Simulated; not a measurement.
## Angle-resolved view of monolayer WCu2S4

Wanted: the bands by layer, the work function or ionisation potential, and valence spectra of monolayer WCu2S4. Spin–orbit coupling is left out of the bands unless a step names it.

Calculated with an electronic-structure code; DFT, PBEsol, plane-wave PAW, default files, scalar-relativistic.

This is a report of a sequence of runs, with most program output left out.

### Step 1. The starting structure

Symmetry: P-42m, No. 111, tetragonal system. Conventional cell: a = 5.414 Å, b = 5.414 Å, c = 5.484 Å, α = 90.00°, β = 90.00°, γ = 90.00°. Nearest to W lie 4 S at 2.23 Å. Nearest to Cu lie 4 S at 2.31 Å. S has 1 W at 2.23 Å and 2 Cu at 2.31 Å nearest. Farther neighbours and most contacts between anions are not listed.

### Step 2. The crystal that the slab is cut from

The crystal itself, as given and without relaxation, is the reference for what the surface changes.

Contents of input.yaml:

```yaml
crystal:
  lattice:
    - [5.41400866, 0.0, 0.0]
    - [0.0, 5.41400866, 0.0]
    - [0.0, 0.0, 5.48392859]
  atoms:
    - { symbol: W, position: [0.0, 0.0, 0.0] }
    - { symbol: Cu, position: [0.5, 0.0, 0.0] }
    - { symbol: Cu, position: [0.0, 0.5, 0.0] }
    - { symbol: S, position: [0.76184706, 0.23815294, 0.23519038] }
    - { symbol: S, position: [0.23815294, 0.23815294, 0.76480962] }
    - { symbol: S, position: [0.76184706, 0.76184706, 0.76480962] }
    - { symbol: S, position: [0.23815294, 0.76184706, 0.23519038] }
kpoints:
  mp_grid: { grid: [4, 4, 4] }
scf:
  occupations: { method: fermi_dirac, width: 0.02 }
  n_extra_bands: 4
hamiltonian:
  xc: pbesol
  pseudopotentials: { kind: paw }
output:
  forces: true
  stress: true
```

Command:

```
> dft run input.yaml --threads 4 --pin off --max-ram 12288MiB --backend cpu --events-out ev --progress --plain --runs-dir out
```

Elapsed: 2.7 s, on 4 threads of Intel Xeon Platinum 8488C (Sapphire Rapids), shared host; peak memory 0.55 GiB.

Numbers from this step:

- free energy: -26976.7802 eV
- Fermi energy: 6.567 eV
- gap by band count: 1.407 eV
- symmetry operations: 8
- pressure: -1.136 GPa

The run ends at a pressure of -1.14 GPa, with forces up to 0.077 eV/Å.

### Step 3. Relaxation

System of this step: Cu2WS4. The cell holds 7 atoms: 4 S, 1 W and 2 Cu. Its edges and angles: a = 5.414 Å, b = 5.414 Å, c = 17.580 Å, α = 90.0°, β = 90.0°, γ = 90.0°. It derives from Cu2WS4. How the cell was made: sheets cut from a layered crystal; 1 sheet. Regions: L1, 2 atoms (2 S); L2, 3 atoms (2 Cu and 1 W); L3, 2 atoms (2 S). Vacuum lies along c.

The cut or typed positions aren't at rest, and spectra shift with geometry, so the relaxation comes first. A dispersion term is on.

Contents of input.yaml:

```yaml
crystal:
  lattice:
    - [5.41400866, 0.0, 0.0]
    - [0.0, 5.41400866, 0.0]
    - [0.0, 0.0, 17.5795344979]
  atoms:
    - { symbol: S, position: [0.76184706, 0.23815294, 0.573367543] }
    - { symbol: S, position: [0.23815294, 0.76184706, 0.573367543] }
    - { symbol: W, position: [0.0, 0.0, 0.5] }
    - { symbol: Cu, position: [0.5, 0.0, 0.5] }
    - { symbol: Cu, position: [0.0, 0.5, 0.5] }
    - { symbol: S, position: [0.23815294, 0.23815294, 0.426632457] }
    - { symbol: S, position: [0.76184706, 0.76184706, 0.426632457] }
kpoints:
  mp_grid: { grid: [4, 4, 1] }
scf:
  occupations: { method: fermi_dirac, width: 0.02 }
  n_extra_bands: 8
hamiltonian:
  xc: pbesol
  pseudopotentials: { kind: paw }
  dispersion: d3bj
output:
  forces: true
  write_potential: true
  volumetric_format: []
relax:
  f_tol: 0.03
  max_steps: 45
```

It took 6.9 s on 4 threads; peak memory 0.95 GiB; 25 s of CPU time.

The steps of the relaxation:

| step | energy less that of the first step (eV) | largest force component (eV/Å) |
| --- | --- | --- |
| 1 | 0.0000 | 0.1361 |
| 2 | -0.0043 | 0.0410 |
| 3 | -0.0049 | 0.0017 |

The run keeps the 8 symmetry operations that it works with, so distortions that break them were not tested.

The atoms that moved most (Å):

```
atom      dx      dy      dz  length
  S6   0.007   0.007   0.017   0.020
  S7  -0.007  -0.007   0.017   0.020
  S1  -0.007   0.007  -0.017   0.020
  S2   0.007  -0.007  -0.017   0.020
```

A gap read on the k-mesh alone can miss the band edges.

Numbers from this step:

* free energy: -26977.8051 eV
* Fermi energy: -1.320 eV
* gap on the k-mesh: 1.586 eV
* ionisation potential, upper face: 5.729 eV
* upper vacuum level less the lowest empty level (Kohn–Sham affinity): 4.143 eV
* ionisation potential, lower face: 5.729 eV

The relaxation ends 0.7 meV an atom lower, with a largest force component of 0.0017 eV/Å.

### Step 4. Bands by layer

The main run: bands along the zone's path, the projected DOS and the planar potential.

Contents of input.yaml:

```yaml
crystal:
  lattice:
    - [5.41400866, 0.0, 0.0]
    - [0.0, 5.41400866, 0.0]
    - [0.0, 0.0, 17.5795344979]
  atoms:
    - { symbol: S, position: [0.7604827289, 0.2395172711, 0.5724258432] }
    - { symbol: S, position: [0.2395172711, 0.7604827289, 0.5724258432] }
    - { symbol: W, position: [0.0, 0.0, 0.5] }
    - { symbol: Cu, position: [0.5, 0.0, 0.5] }
    - { symbol: Cu, position: [0.0, 0.5, 0.5] }
    - { symbol: S, position: [0.2395172711, 0.2395172711, 0.4275741568] }
    - { symbol: S, position: [0.7604827289, 0.7604827289, 0.4275741568] }
kpoints:
  mp_grid: { grid: [6, 6, 1] }
scf:
  occupations: { method: fermi_dirac, width: 0.02 }
  n_extra_bands: 11
hamiltonian:
  xc: pbesol
  pseudopotentials: { kind: paw }
output:
  forces: true
  write_potential: true
  volumetric_format: []
  efg: { contact_densities: true }
  dos:
    projected: true
    de: 0.05
    e_range: [-30, 12]
    method: { smearing: { sigma: 0.12, scheme: gaussian } }
  eigenstates:
    kpoints:
      - [0.5, 0.5, 0.0]
      - [0.475, 0.475, 0.0]
      - [0.45, 0.45, 0.0]
      - [0.425, 0.425, 0.0]
      - [0.4, 0.4, 0.0]
      - [0.375, 0.375, 0.0]
      # [... 40 more points ...]
      - [0.5, 0.42857143, 0.0]
      - [0.5, 0.46428571, 0.0]
    e_range: [-8.0, 6.0]
    unfold:
      supercell_matrix: [[1, 0, 0], [0, 1, 0], [0, 0, 1]]
      layers:
        axis: 3
        edges: [0.200037, 0.399132, 0.465869, 0.534131, 0.600868, 0.799963]
```

The job ended after 26 s (4 threads; peak memory 1.4 GiB; 99 s of CPU time).

This step gave:

```
free energy                                    : -26976.7013 eV
Fermi energy                                   : -1.321 eV
zero of energy                                 : valence-band maximum
share of occupied states in no projected shell : 0.0114 of the occupied states in the window
```

A(k,E), total over k along the path and E. Zero: valence-band maximum.

Values in eV⁻¹, 12 rows by 16 columns, each cell a mean:
```
1.4 1.3 2.3 2.7 2.9 2.8 2.5 2.6 2.9 2.8 3.1 3.5 3.3 2.5 1.6 1.4
1.7 1.6 1.1 1.1 0.9 0.8 1.0 0.9 0.6 0.9 0.9 0.7 0.8 1.4 1.7 1.7
0.7 0.5 0.3 0.3 0.8 0.9 0.9 0.9 0.9 0.3 0.2 0.2 0.2 0.2 0.4 0.7
3.1 3.2 3.1 2.9 2.7 2.6 2.7 2.7 2.7 2.7 2.9 3.0 2.9 3.0 3.3 3.1
0.6 0.8 1.1 1.4 1.6 1.7 1.8 1.7 1.7 1.6 1.4 1.3 1.3 1.2 0.8 0.6
1.5 1.1 0.5 0.3 0.3 0.2 0.2 0.2 0.2 0.3 0.5 0.5 0.5 0.6 1.1 1.5
1.3 1.7 2.4 2.6 3.0 3.1 2.8 2.9 3.0 2.6 2.4 2.3 2.3 2.3 1.7 1.3
5.6 5.5 5.3 5.1 5.0 5.4 6.1 5.8 5.2 5.3 5.4 5.4 5.2 5.3 5.6 5.6
4.1 4.1 4.5 5.0 5.0 4.5 4.2 4.4 4.8 4.9 4.3 4.2 4.4 4.3 4.1 4.1
4.6 4.8 4.5 4.1 4.0 4.0 4.0 4.1 4.0 4.0 4.6 4.9 5.0 4.9 4.7 4.6
2.0 2.0 2.0 1.9 1.3 1.2 1.2 1.2 1.3 1.8 1.9 1.8 1.8 1.9 2.0 2.0
0.1 0.1 0.1 0.3 0.7 0.8 0.9 0.8 0.8 0.4 0.2 0.1 0.1 0.1 0.1 0.1
```
Columns: k along the path (Å⁻¹) from 0 to 1.98; rows upwards: E (eV) from -6.91 to 6.49.

A(k,E), top over k along the path and E. Zero: valence-band maximum.

Ten even steps from '0' (0.00 eV⁻¹) to '9' (1.25 eV⁻¹), each cell a mean:
```
455411233333333332369999875444
000256554332223455543433210000
111000011223332100111001122211
000000000000000011000000000000
000000000111111100000000000000
111100000000000000000000001111
111122222222222222222222221111
111111111111211111111111111111
000000000000000000000000000000
000000000000000000000000000000
111000000000000000000000000111
112222211001111111111111222111
000000011110001110000000000000
000001111112221111110000000000
111111111222223221111111111111
000111222221112222221111111000
555443210000000001122333334455
000111222111111122222222221100
111111111111111111111111111111
000000000000000000000000000000
000000000000000000000000000000
000000000000000000000000000000
```
Columns: k along the path (Å⁻¹) from 0 to 1.98; rows upwards: E (eV) from -6.91 to 6.49.

A(k,E), middle over k along the path and E. Zero: valence-band maximum.

Ten even steps from '_' (0.0 eV⁻¹) to '@' (6.2 eV⁻¹), each cell a mean:
```
______________........__________________......______________
____________________________________________________________
......______________________________________________........
____________________________________________________________
____________________________________________________________
........__________________________________________..........
........::::::::::::..........::::::::::::::::::::::........
..........::::::::::::::::::::::::::::::::::::::::..........
____________________________________________________________
____________________________________________________________
......________________________________________________......
......::::----::::::::------::::..::::........::::::::......
______________..------::....------::::::::::....____________
----====++++++++======++++++======++************++======----
@@@@@@%%############%%######%%##******++++++++**##%%%%@@@@@@
..::::----========--------------========--------------::::..
####**++==--::::..................::::----========++++**####
....::::::::--------------------------::::::::--::::::::....
..............::::::::::::::::::::::::......................
________....__________________________................______
__________________..__......__..____________________________
____________________________________________________________
```
Columns: k along the path (Å⁻¹) from 0 to 1.98; rows upwards: E (eV) from -6.91 to 6.49.

Peaks of A(k,E) at the labelled points: for each region the eleven nearest the zero at most, each over 6 % of that point's highest, and the highest may be left out; weight and spread sum the levels within three half widths or 0.3 eV, so near peaks share levels. Peaks of the spectral function, the first 40 of 99 rows:

```csv
point,weight on,E (eV),A (1/eV),weight near the peak,rms spread of levels (eV)
M,total,-3.65,15.62,6,0.098
M,total,-3.31,9.814,4,0.106
M,total,-2.25,15.8,6,0.064
M,total,-2.17,15.71,6,0.064
M,total,-1.77,4.877,1,0
M,total,-0.23,8.486,3,0.106
M,total,-0.01,4.973,3,0.106
M,total,2.03,4.613,2,0.106
M,total,2.25,4.68,2,0.106
M,total,2.67,4.422,1,0
M,total,3.13,8.153,2,0
M,top,-5.11,0.369,0.088,0
M,top,-4.65,0.411,0.112,0.071
M,top,-3.65,1.532,0.499,0.067
M,top,-2.15,0.375,0.11,0.053
M,top,-1.79,0.114,0.022,0
M,top,-0.23,0.869,0.253,0.082
M,top,2.03,0.467,0.169,0.102
M,top,2.23,0.325,0.169,0.102
M,top,2.67,0.498,0.118,0
M,top,3.13,0.525,0.127,0
M,top,4.77,0.682,0.172,0
M,middle,-3.65,7.446,2.684,0.097
M,middle,-3.31,5.889,1.928,0.101
M,middle,-2.25,12.74,4.714,0.063
M,middle,-2.17,11.96,4.714,0.063
M,middle,-1.79,3.51,0.718,0
M,middle,-0.23,3.523,1.288,0.108
M,middle,-0.01,2.28,1.288,0.108
M,middle,2.03,1.586,0.77,0.105
M,middle,2.25,2.018,0.77,0.105
M,middle,2.67,2.09,0.484,0
M,middle,3.13,2.88,0.701,0
Γ,total,-2.93,11.58,3,0.024
Γ,total,-2.45,11.45,3,0.035
Γ,total,-2.09,10.81,4,0.067
Γ,total,-2.01,11.27,4,0.067
Γ,total,-1.67,5.84,2,0.077
Γ,total,-1.53,5.488,2,0.077
Γ,total,-0.71,11.27,3,0.022
```

The DOS has structure finer than the step of the table below, so its rows give means over 0.5 eV, whole bins alone (the curve runs from -15.2 to 6.27 eV). Peaks (eV: height): total -12.33: 17.4, -3.83: 14.2, -2.13: 19.5, 2.67: 12.0; Cu 3d -3.83: 5.27, -3.13: 4.59, -2.13: 15.4, -0.33: 3.06; S 3p -3.83: 7.07, -3.13: 5.73, -2.53: 5.24, -0.33: 5.74; S 3s -13.13: 2.82, -12.33: 14.9; W 5d -4.23: 2.21, -2.03: 1.53, 1.97: 5.58, 2.67: 4.91.

* holds the states left over by the projection beside any projected weight of its own, shared among the starred shells. The DOS by E, zero at the valence-band maximum; means over each step; 7 of 9 lines; values in states/eV/cell:

```
E (eV)    total    Cu 3d    S 3p     S 3s     W 5d    Cu 4s   Cu 4p*
 -14.0   2.8e-4        0       0   1.7e-4        0   5.4e-5        0
 -13.5     1.35  0.00726  0.0344    0.860  0.00517    0.223   3.6e-4
 -13.0     2.70   0.0279  0.0712     1.87   0.0186    0.283  0.00181
 -12.5     10.3    0.260  0.0899     8.65    0.768    0.368  0.00435
 -12.0     1.66   0.0461  0.0138     1.44    0.127   0.0150   7.8e-4
 -11.5        0        0       0        0        0        0        0
 -11.0        0        0       0        0        0        0        0
 -10.5        0        0       0        0        0        0        0
 -10.0        0        0       0        0        0        0        0
  -9.5        0        0       0        0        0        0        0
  -9.0        0        0       0        0        0        0        0
  -8.5        0        0       0        0        0        0        0
  -8.0        0        0       0        0        0        0        0
  -7.5        0        0       0        0        0        0        0
  -7.0        0        0       0        0        0        0        0
  -6.5   0.0323  0.00162  0.0141   4.3e-5  0.00980  0.00624   3.1e-4
  -6.0     1.40   0.0875   0.620   0.0119    0.409    0.247   0.0152
  -5.5     2.32    0.194    1.08   0.0549    0.600    0.342   0.0279
  -5.0     4.81    0.800    2.42    0.260    0.681    0.444   0.0463
  -4.5     6.74     1.48    3.35    0.278     1.16    0.132   0.0585
  -4.0     10.9     3.50    5.26    0.226     1.68   0.0472   0.0934
  -3.5     8.79     2.83    4.88    0.185    0.650   0.0361   0.0857
  -3.0     9.45     3.76    4.61    0.126    0.762   0.0303   0.0827
  -2.5     11.2     6.35    3.69    0.136    0.742   0.0727   0.0864
  -2.0     14.9     11.4    1.90    0.198     1.22   0.0615    0.114
  -1.5     5.18     3.25    1.13    0.134    0.541   0.0334   0.0437
  -1.0     3.37     1.59    1.49  0.00903    0.180   0.0144   0.0562
  -0.5     6.74     2.51    3.88  0.00702    0.180   0.0315   0.0904
   0.0     2.12    0.678    1.38  0.00174   0.0186  0.00898   0.0232
   0.5  0.00111   4.1e-4  6.7e-4        0        0        0   1.7e-5
   1.0   3.7e-5        0  1.1e-5        0   2.1e-5        0        0
   1.5    0.968   0.0812   0.325  0.00772    0.490   0.0223   0.0273
   2.0     7.21    0.566    2.83   0.0336     3.39    0.115    0.183
   2.5     8.08    0.258    3.30    0.206     3.23   0.0276    0.688
   3.0     3.69    0.109    1.56   0.0723     1.50   0.0582    0.249
   3.5    0.212  0.00200  0.0492   0.0321   0.0188   0.0809   0.0122
   4.0    0.798  0.00327   0.158    0.128   0.0103    0.372   0.0520
   4.5     1.50  0.00572   0.273    0.166   0.0386    0.660    0.206
   5.0     1.81   0.0111   0.273    0.146   0.0752    0.650    0.412
   5.5     3.86  0.00993   0.296    0.101   0.0559    0.445     1.85
   6.0     5.16   0.0105   0.325   0.0861   0.0521    0.484     2.66
```

This run's widths, added to any smearing of the DOS itself: Gaussian 0.1 eV, Lorentzian 0.1 eV. The intensity by binding energy, zero at the valence-band maximum; values in % of the maximum within 13 eV:

```csv
binding energy (eV),21.2 eV,40.8 eV,250 eV,1486.7 eV,8047.8 eV
-1,0.602,0.359,0.352,0.278,0.0729
0,11.0,4.26,5.20,3.72,0.579
1,23.4,14.5,14.7,11.0,2.41
2,75.0,89.6,85.6,62.0,14.8
3,74.9,41.7,36.4,31.5,9.47
4,90.3,48.7,29.4,34.8,15.6
5,47.2,22.3,11.8,18.3,11.7
6,17.6,8.84,2.08,6.07,4.58
7,0.637,0.362,0.203,0.283,0.164
8,0.298,0.193,0.122,0.168,0.103
9,0.183,0.147,0.0916,0.150,0.108
10,0.126,0.156,0.0883,0.197,0.169
11,0.0925,0.293,0.141,0.452,0.435
12,-,4.88,2.04,8.20,8.18
13,-,8.23,4.41,17.7,20.2
14,-,0.333,0.168,0.620,0.665
15,-,0.111,0.0576,0.179,0.179
```

Maxima picked by a test of local sharpness, so broad peaks and shoulders can be missing; peaks within 0.45 eV of a curve's cut are left out. Valence peaks, by row, the first 40 of 46 rows:

```csv
photon energy (eV),binding energy (eV),height (% of the maximum within 13 eV),main shell,its share (%)
21.2,5.657,27.66,W 5d,56.71
21.2,5.007,48.49,S 3p,56.42
21.2,4.157,96.8,S 3p,46.8
21.2,3.807,100,S 3p,61.5
21.2,3.107,81.61,S 3p,63.73
21.2,2.557,73.8,S 3p,60.39
21.2,2.057,79.32,W 5d,39.16
21.2,0.7072,39.46,S 3p,70.62
21.2,0.3072,55.42,S 3p,84.47
40.8,13.16,9.558,S 3s,88.62
40.8,12.41,59.63,S 3s,66.72
40.8,5.657,13.89,W 5d,80.22
40.8,5.007,22.92,W 5d,58.23
40.8,4.157,53.88,W 5d,59.6
40.8,3.807,52.28,Cu 3d,49.47
40.8,3.107,44.26,Cu 3d,55.99
40.8,2.107,100,Cu 3d,76.23
40.8,0.7572,21.63,Cu 3d,68.3
40.8,0.3572,21.27,Cu 3d,70.46
250,13.16,5.242,S 3s,87.37
250,12.41,24.55,S 3s,87.62
250,4.957,12.34,Cu 3d,61.07
250,4.157,28.5,Cu 3d,74.25
250,3.807,41.88,Cu 3d,77.39
250,3.107,39.05,Cu 3d,79.53
250,2.157,100,Cu 3d,96.39
250,0.7072,22.58,Cu 3d,81.64
250,0.3072,25.72,Cu 3d,73.15
1487,13.16,21.29,S 3s,88.19
1487,12.41,100,S 3s,88.21
1487,5.657,9.713,W 5d,60.53
1487,5.007,18.86,W 5d,37.33
1487,4.157,37.68,W 5d,44.97
1487,3.807,39.36,Cu 3d,46.07
1487,3.107,33.76,Cu 3d,51.47
1487,2.107,69.5,Cu 3d,76.9
1487,0.7072,16.79,Cu 3d,61.42
1487,0.3072,18.51,Cu 3d,56.88
8048,13.16,24.65,S 3s,77.99
8048,12.41,100,S 3s,90.32
```

From the valence-band maximum. Table of planar mean, electrostatic potential by z:

| z (Å) | planar mean, electrostatic potential (eV) |
| --- | --- |
| 0 | 5.73 |
| 1 | 5.73 |
| 2 | 5.73 |
| 3 | 5.73 |
| 4 | 5.73 |
| 5 | 5.72 |
| 6 | 5.48 |
| 7 | 0.175 |
| 8 | -4.95 |
| 9 | -9.95 |
| 10 | -3.32 |
| 11 | 4.10 |
| 12 | 5.66 |
| 13 | 5.73 |
| 14 | 5.73 |
| 15 | 5.73 |
| 16 | 5.73 |
| 17 | 5.73 |

(Part 1 of 2 ends here.)

[Logs are printed without paths, hosts, clocks, repeated set-up lines and the standing remarks that a program may print on its own settings, such as how far it seeks lower states.]

[Hosts, paths, dates, database ids (printed as entryN), source tags and the programs' standing remarks are cut or masked in the printed files.]

[Maps of the electrostatic potential energy from the program leave out the sawtooth potential of an applied field or a dipole correction, so their vacuum need not be flat; work functions include it.]
